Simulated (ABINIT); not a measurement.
# Rb (Im-3m): electron-phonon coupling, part 4 of 5

How strong is the electron-phonon coupling in Rb (Im-3m)?

ABINIT 10.8.3; DFT LDA, scalar-relativistic, plane waves, PseudoDojo norm-conserving pseudopotentials.

So far. Step 7 (Interpolated phonon bands): All branches are real along the path. Step 8 (Density of states): At 300 K the heat capacity has reached 100 % of the Dulong-Petit value. The relaxed cell has a = 5.379 Å (conventional setting).

The database entry behind the starting cell lists a temperature near 78 K, so it need not match the best structure at ambient conditions.

## (10) Coupling on the Fermi surface

The double-delta sum over the Fermi surface is done by tetrahedra, which need no width.

eph.abi

```
# electron-phonon driver
optdriver 7
eph_task 1
getwfk_filepath "nscfo_WFK"
getddb_filepath "all_DDB"
getdvdb_filepath "all_DVDB"
ddb_ngqpt 4 4 4
eph_intmeth 2
eph_fsewin 0.15
symdynmat 0
dipdip 0
dipquad 0
quadquad 0
ph_ngqpt 12 12 12
ph_nqshift 1
ph_qshift 0.0 0.0 0.0
ph_intmeth 1
ph_smear 3.0 meV
ph_ndivsm 8
ph_nqpath 6
ph_qpath 
    0.0 0.0 0.0
    0.5 -0.5 0.5
    0.0 0.0 0.5
    0.0 0.0 0.0
    0.25 0.25 0.25
    0.5 -0.5 0.5
prtphdos 0

# basis, mesh and filling
ecut 17.0
ngkpt 16 16 16
nshiftk 1
shiftk 0.0 0.0 0.0
istwfk *1
occopt 7
tsmear 0.01
nband 10
nstep 100
diemac 1000000.0
prtebands 0
prtgsr 0

# cell and atoms
acell 3*1.0 Angstrom
rprim 
    -2.689299662 2.689299662 2.689299662
    2.689299662 -2.689299662 2.689299662
    2.689299662 2.689299662 -2.689299662
ntypat 1
znucl 37
natom 1
typat 1
xred 
    0.0 0.0 0.0
pp_dirpath "./pseudo"
pseudos "Rb.upf"
```

Run with:

```console
$ mrgdv merge all_DVDB dfpt_gammao_POT1 dfpt_qo_DS1_POT1 dfpt_qo_DS1_POT2 dfpt_qo_DS2_POT1 dfpt_qo_DS2_POT2 dfpt_qo_DS3_POT1 dfpt_qo_DS3_POT3 dfpt_qo_DS4_POT1 dfpt_qo_DS5_POT1 dfpt_qo_DS6_POT1 dfpt_qo_DS6_POT3 dfpt_qo_DS7_POT1
$ OMP_NUM_THREADS=1 mpirun -n 4 abinit eph.abi > eph.log
```

eph.abo, the main output file:

```text
[banners, grids, parts of the stress and lines that vanish by symmetry left out]
- input  file    -> eph.abi
- output file    -> eph.abo
- root for input  files -> ephi
- root for output files -> epho

 Symmetries : space group Im -3 m (#229); Bravais cI (body-center cubic)
================================================================================
 Values of the parameters that define the memory need of the present run
     intxc =       0    ionmov =       0      iscf =       7    lmnmax =       6
     lnmax =       6     mgfft =      36  mpssoang =       3    mqgrid =    3001
     natom =       1  nloc_mem =       1    nspden =       1   nspinor =       1
    nsppol =       1      nsym =      48    n1xccc =    2501    ntypat =       1
    occopt =       7   xclevel =       1
-    mband =          10        mffmem =           1         mkmem =          37
       mpw =        1779          nfft =       46656          nkpt =         145
================================================================================
================================================================================

--------------------------------------------------------------------------------
------------- Echo of variables that govern the present computation ------------
--------------------------------------------------------------------------------
-
- outvars: echo of selected default values
-   iomode0 =  0 , fftalg0 =312 , wfoptalg0 =  0
-
- outvars: echo of global parameters not present in the input file
-  max_nthreads =    1
-
 -outvars: echo values of preprocessed input variables --------
            acell      1.8897261259E+00  1.8897261259E+00  1.8897261259E+00 Bohr
              amu      8.54678000E+01
        ddb_ngqpt        4    4    4
           dipdip           0
          dipquad           0
             ecut      1.70000000E+01 Hartree
       eph_fsewin      1.50000000E-01 Hartree
-          fftalg         312
           istwfk        1    0    0    0    0    0    0    0    1    0
                         0    0    0    0    0    0    0    0    0    0
                         0    0    0    0    0    0    0    0    0    0
                         0    0    0    0    0    0    0    0    0    0
                         0    0    0    0    0    0    0    0    0    0
                       outvar_i_n : Printing only first  50 k-points.
              ixc       -1012
              kpt      0.00000000E+00  0.00000000E+00  0.00000000E+00
                       6.25000000E-02  0.00000000E+00  0.00000000E+00
                       1.25000000E-01  0.00000000E+00  0.00000000E+00
                       1.87500000E-01  0.00000000E+00  0.00000000E+00
                       [...]
                       outvar_i_n : Printing only first  50 k-points.
         kptrlatt       16    0    0      0   16    0      0    0   16
          kptrlen      1.40837619E+02
P           mkmem          37
            natom           1
            nband          10
            ngfft          36      36      36
             nkpt         145
            nstep         100
             nsym          48
           ntypat           1
              occ      2.000000  2.000000  2.000000  2.000000  1.000000  0.000000
                       0.000000  0.000000  0.000000  0.000000
                       2.000000  2.000000  2.000000  2.000000  1.000000  0.000000
                       0.000000  0.000000  0.000000  0.000000
                       [...]
                       prtocc : prtvol=0, do not print more k-points.
           occopt           7
        optdriver           7
       ph_intmeth        1
        ph_ndivsm           8
         ph_ngqpt       12   12   12
        ph_nqpath           6
         ph_smear      1.10247967E-04 Hartree
        prtebands           0
           prtgsr           0
         prtphdos           0
         quadquad           0
            rprim     -2.6892996620E+00  2.6892996620E+00  2.6892996620E+00
                       2.6892996620E+00 -2.6892996620E+00  2.6892996620E+00
                       2.6892996620E+00  2.6892996620E+00 -2.6892996620E+00
          spgroup         229
        symdynmat        0
           symrel      1  0  0   0  1  0   0  0  1      -1  0  0   0 -1  0   0  0 -1
                      -1 -1 -1   0  0  1   0  1  0       1  1  1   0  0 -1   0 -1  0
                       0  1  0   1  0  0  -1 -1 -1       0 -1  0  -1  0  0   1  1  1
                       0  0  1  -1 -1 -1   1  0  0       0  0 -1   1  1  1  -1  0  0
                       [...]
            typat      1
              wtk        0.00024    0.00293    0.00293    0.00293    0.00293    0.00293
                         0.00293    0.00293    0.00146    0.00586    0.01172    0.01172
                         0.01172    0.01172    0.01172    0.01172    0.00586    0.01172
                         0.01172    0.01172    0.01172    0.00586    0.00586    0.01172
                       [...]
                       outvars : Printing only first  50 k-points.
            znucl       37.00000

================================================================================

 chkinp: Checking input parameters for consistency.

================================================================================
== DATASET  1 ==================================================================
-   mpi_nproc: 4, omp_nthreads: 1 (-1 if OMP is not activated)

--- !DatasetInfo
iteration_state: {dtset: 1, }
dimensions: {natom: 1, nkpt: 145, mband: 10, nsppol: 1, nspinor: 1, nspden: 1, mpw: 1779, }
cutoff_energies: {ecut:  17.0, pawecutdg:  -1.0, }
electrons: {nelect:   9.00000000E+00, charge:   0.00000000E+00, occopt:   7.00000000E+00, tsmear:   1.00000000E-02, }
meta: {optdriver: 7, eph_task: 1, }
...

 mkfilename: getwfk from: nscfo_WFK

 mkfilename: getddb from: all_DDB

 mkfilename: getdvdb from: all_DVDB

- Reading GS states from WFK file: nscfo_WFK
- Reading DDB from file: all_DDB
- Reading DVDB from file: all_DVDB

  ==== Info on the Cryst% object ====
 Real(R)+Recip(G) space primitive vectors, cartesian coordinates (Bohr,Bohr^-1):
 R(1)= -5.0820398  5.0820398  5.0820398  G(1)=  0.0000000  0.0983857  0.0983857
 R(2)=  5.0820398 -5.0820398  5.0820398  G(2)=  0.0983857  0.0000000  0.0983857
 R(3)=  5.0820398  5.0820398 -5.0820398  G(3)=  0.0983857  0.0983857  0.0000000
 Unit cell volume ucvol=  5.2501799E+02 bohr^3
 Angles (23,13,12)=  1.09471221E+02  1.09471221E+02  1.09471221E+02 degrees
 Time-reversal symmetry is present
 Reduced atomic positions [iatom, xred, symbol]:
    1)    0.0000000  0.0000000  0.0000000  Rb

 DDB file with 8 blocks has been read.
- Cannot find dielectric tensor and Born effective charges in DDB file: all_DDB
 Values initialized with zeros.
- Cannot find quadrupole tensor in DDB file: all_DDB
 Values initialized with zeros.
       Homogeneous q point set in the B.Z.
 Grid q points  :       64
  1)   0.00000000E+00  0.00000000E+00  0.00000000E+00
  2)   2.50000000E-01  0.00000000E+00  0.00000000E+00
  3)   5.00000000E-01  0.00000000E+00  0.00000000E+00
  4)  -2.50000000E-01  0.00000000E+00  0.00000000E+00
  5)   0.00000000E+00  2.50000000E-01  0.00000000E+00
  6)   2.50000000E-01  2.50000000E-01  0.00000000E+00
  7)   5.00000000E-01  2.50000000E-01  0.00000000E+00
  8)  -2.50000000E-01  2.50000000E-01  0.00000000E+00
  9)   0.00000000E+00  5.00000000E-01  0.00000000E+00
 10)   2.50000000E-01  5.00000000E-01  0.00000000E+00
 11)   5.00000000E-01  5.00000000E-01  0.00000000E+00
 12)  -2.50000000E-01  5.00000000E-01  0.00000000E+00
 13)   0.00000000E+00 -2.50000000E-01  0.00000000E+00
 14)   2.50000000E-01 -2.50000000E-01  0.00000000E+00
[...]
58)   2.50000000E-01  5.00000000E-01 -2.50000000E-01
 59)   5.00000000E-01  5.00000000E-01 -2.50000000E-01
 60)  -2.50000000E-01  5.00000000E-01 -2.50000000E-01
 61)   0.00000000E+00 -2.50000000E-01 -2.50000000E-01
 62)   2.50000000E-01 -2.50000000E-01 -2.50000000E-01
 63)   5.00000000E-01 -2.50000000E-01 -2.50000000E-01
 64)  -2.50000000E-01 -2.50000000E-01 -2.50000000E-01

 The interatomic forces have been obtained

--- Pseudopotential description ------------------------------------------------
- pspini: atom type   1  psp file is ./pseudo/Rb.upf

   3.09878593E+02                                ecore*ucvol(ha*bohr**3)
--------------------------------------------------------------------------------

 Linear tetrahedron method.
 Mesh step:  10.0 (meV) with npts: 3883
 From emin: -30.9 to emax:   7.9 (eV)
 Number of k-points in the IBZ: 145
 Fermi level:   6.80863756E-01 (eV)
 Total electron DOS at Fermi level in states/eV:   8.98377612E-01
 Total number of electrons at eF:    9.0

- Writing electron DOS to file: epho_EDOS

 ==== Fermi surface info ====
 FS integration done with tetrahedron method
 Total number of k-points in the full mesh: 4096
 For spin: 1
    Number of BZ k-points close to the Fermi surface: 4096 [100.0 %]
    Maximum number of bands crossing the Fermi level: 5
    min band: 5
    Max band: 9

 q-point =    0.000000E+00    0.000000E+00    0.000000E+00
 Mode number    Frequency (Ha)  Linewidth (Ha)  Lambda(q,n)
    1        0.000000E+00    0.000000E+00    0.000000E+00
    2        0.000000E+00    0.000000E+00    0.000000E+00
    3        0.000000E+00    0.000000E+00    0.000000E+00

 q-point =    2.500000E-01    0.000000E+00    0.000000E+00
 Mode number    Frequency (Ha)  Linewidth (Ha)  Lambda(q,n)
    1        2.887188E-05    2.049703E-10    3.201705E-03
    2        1.016325E-04    2.195335E-11    2.767425E-05
    3        1.648863E-04    2.544269E-07    1.218525E-01

 q-point =    5.000000E-01    0.000000E+00    0.000000E+00
 Mode number    Frequency (Ha)  Linewidth (Ha)  Lambda(q,n)
    1        3.967300E-05    6.053294E-08    5.007746E-01
    2        1.447558E-04    8.524973E-08    5.297389E-02
    3        2.410689E-04    2.587059E-07    5.796482E-02

 q-point =    2.500000E-01    2.500000E-01    0.000000E+00
 Mode number    Frequency (Ha)  Linewidth (Ha)  Lambda(q,n)
    1        8.697801E-05    6.181516E-08    1.063939E-01
    2        1.646248E-04    4.624496E-08    2.221849E-02
    3        2.187631E-04    1.901595E-07    5.173808E-02

 q-point =    2.500000E-01    2.500000E-01    2.500000E-01
 Mode number    Frequency (Ha)  Linewidth (Ha)  Lambda(q,n)
[...]
q-point =   -2.500000E-01    2.500000E-01    2.500000E-01
 Mode number    Frequency (Ha)  Linewidth (Ha)  Lambda(q,n)
[...]
3        1.680558E-04    2.035189E-07    9.382923E-02

 q-point =    5.000000E-01    5.000000E-01    2.500000E-01
 Mode number    Frequency (Ha)  Linewidth (Ha)  Lambda(q,n)
    1        1.520117E-04    3.453678E-08    1.946113E-02
    2        1.854842E-04    4.294505E-08    1.625324E-02
    3        2.293591E-04    1.273118E-07    3.151211E-02

 q-point =    5.000000E-01    5.000000E-01    5.000000E-01
 Mode number    Frequency (Ha)  Linewidth (Ha)  Lambda(q,n)
    1        2.191304E-04    4.103781E-08    1.112806E-02
    2        2.191304E-04    4.103572E-08    1.112750E-02
    3        2.191304E-04    3.944480E-08    1.069609E-02

 lambda=   0.1795

== END DATASET(S) ==============================================================
================================================================================

 -outvars: echo values of variables after computation
            acell      1.8897261259E+00  1.8897261259E+00  1.8897261259E+00 Bohr
           etotal      0.0000000000E+00
            fcart      0.0000000000E+00  0.0000000000E+00  0.0000000000E+00
           strten      0.0000000000E+00  0.0000000000E+00  0.0000000000E+00
================================================================================
```

Elapsed: 34 s, on 4 MPI ranks of Arm Neoverse V2, shared host; 2.2 min of CPU time.

Read from the output:

```yaml
electron_phonon_coupling_constant: 0.1795
density_of_states_at_the_fermi_level: 0.8984 states/eV/cell
logarithmic_mean_frequency_weighted_by_the_coupling: 32.5 K
```

Couplings of single modes at the solved wavevectors; frequencies and widths converted from Hartree. Mode couplings:

```tsv
q (fractions)	mode	frequency (cm⁻¹)	lambda	linewidth (GHz)
0.25 0 0	1	6.3	0.0032	0
0.25 0 0	2	22.3	0	0
0.25 0 0	3	36.2	0.1219	1.67
0.5 0 0	1	8.7	0.5008	0.4
0.5 0 0	2	31.8	0.053	0.56
0.5 0 0	3	52.9	0.058	1.7
0.25 0.25 0	1	19.1	0.1064	0.41
0.25 0.25 0	2	36.1	0.0222	0.3
0.25 0.25 0	3	48	0.0517	1.25
0.25 0.25 0.25	1	39	0.0391	0.63
0.25 0.25 0.25	2	39	0.0391	0.63
0.25 0.25 0.25	3	39	0.0383	0.61
-0.25 0.25 0.25	1	32.7	0.0293	0.33
-0.25 0.25 0.25	2	32.7	0.0293	0.33
-0.25 0.25 0.25	3	36.9	0.0938	1.34
0.5 0.5 0.25	1	33.4	0.0195	0.23
0.5 0.5 0.25	2	40.7	0.0163	0.28
0.5 0.5 0.25	3	50.3	0.0315	0.84
0.5 0.5 0.5	1	48.1	0.0111	0.27
0.5 0.5 0.5	2	48.1	0.0111	0.27
0.5 0.5 0.5	3	48.1	0.0107	0.26
```

ω_log is not in the output file: it is worked out here from the mode couplings with the weights of the stars. The run also writes an interpolated α²F; it is smeared by 3 meV, which distorts soft spectra, and is not used here.

λ sums to 0.18 on the q mesh, where the acoustic modes at Γ count as zero; the strongest single coupling, 0.50, is that of mode 1 at q = (0.5 0 0) (the Gaussian sums give totals of 0.29 and 0.25).

(Continued in part 5 of 5.)

[Host names and launcher messages were left out of these logs when they were recorded.]

[Logs are printed without paths, hosts, clocks, repeated set-up lines and the standing remarks that a program may print on its own settings, such as how far it seeks lower states.]

[Hosts, paths, dates, database ids (printed as entryN), source tags and the programs' standing remarks are cut or masked in the printed files.]
